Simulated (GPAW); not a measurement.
# Calculated records

```
! title: Quasiparticle gap of CuI (P4/nmm) in GPAW
! method: DFT, LDA, plane waves, PAW (and 1 further level or step)
! program: GPAW 26.7.0
! settings of one run: cutoff 600 eV, GPAW PAW setups 1.2.1 data release, 4×4×2 k-mesh, nbands 258
! cost: 3 runs, 3.1 min in all on 4 MPI ranks of Arm Neoverse V2, shared host (the runs of this entry)
! notes: The cell and positions are those that the Materials Project relaxed with its own functionals (PBE, PBE+U or r2SCAN), kept fixed. This is not the form that CuI usually takes at ambient conditions. Limits: no spin polarisation; no spin-orbit coupling. Bands and cutoff are finite, so the gap is not at the basis limit. The miss can reach some tenths of an eV and take either sign; the mesh is an error of its own. The 4×4×2 mesh is coarse for this cell, which bears on the long-range parts of exchange and screening.
! LDA gap: 1.41 eV, direct
! G0W0 gap on the mesh: 2.87 eV
! GW settings: 4×4×2 mesh, 115 bands, screening to 60 eV, Godby-Needs plasmon pole
! known limits: not at the basis limit; d shell near the gap, gap tends to lie low; no spin-orbit coupling; coarse k mesh
CELL_PARAMETERS angstrom
4.09020 0.00000 0.00000
0.00000 4.09020 0.00000
0.00000 0.00000 6.55146
ATOMIC_POSITIONS crystal
Cu 0.50000 0.50000 0.00000
Cu 0.00000 0.00000 0.00000
I 0.50000 0.00000 0.25697
I 0.00000 0.50000 0.74303
```

[Paths, hosts, dates, memory and timing lines, banners, echoed tables and standing remarks are left out of the program output.]

[Logs are printed without paths, hosts, clocks, repeated set-up lines and the standing remarks that a program may print on its own settings, such as how far it seeks lower states.]

[Runs of the session that timed out or met a known fault of the program may be left out.]

[Hosts, paths, dates, database ids (printed as entryN), source tags and the programs' standing remarks are cut or masked in the printed files.]
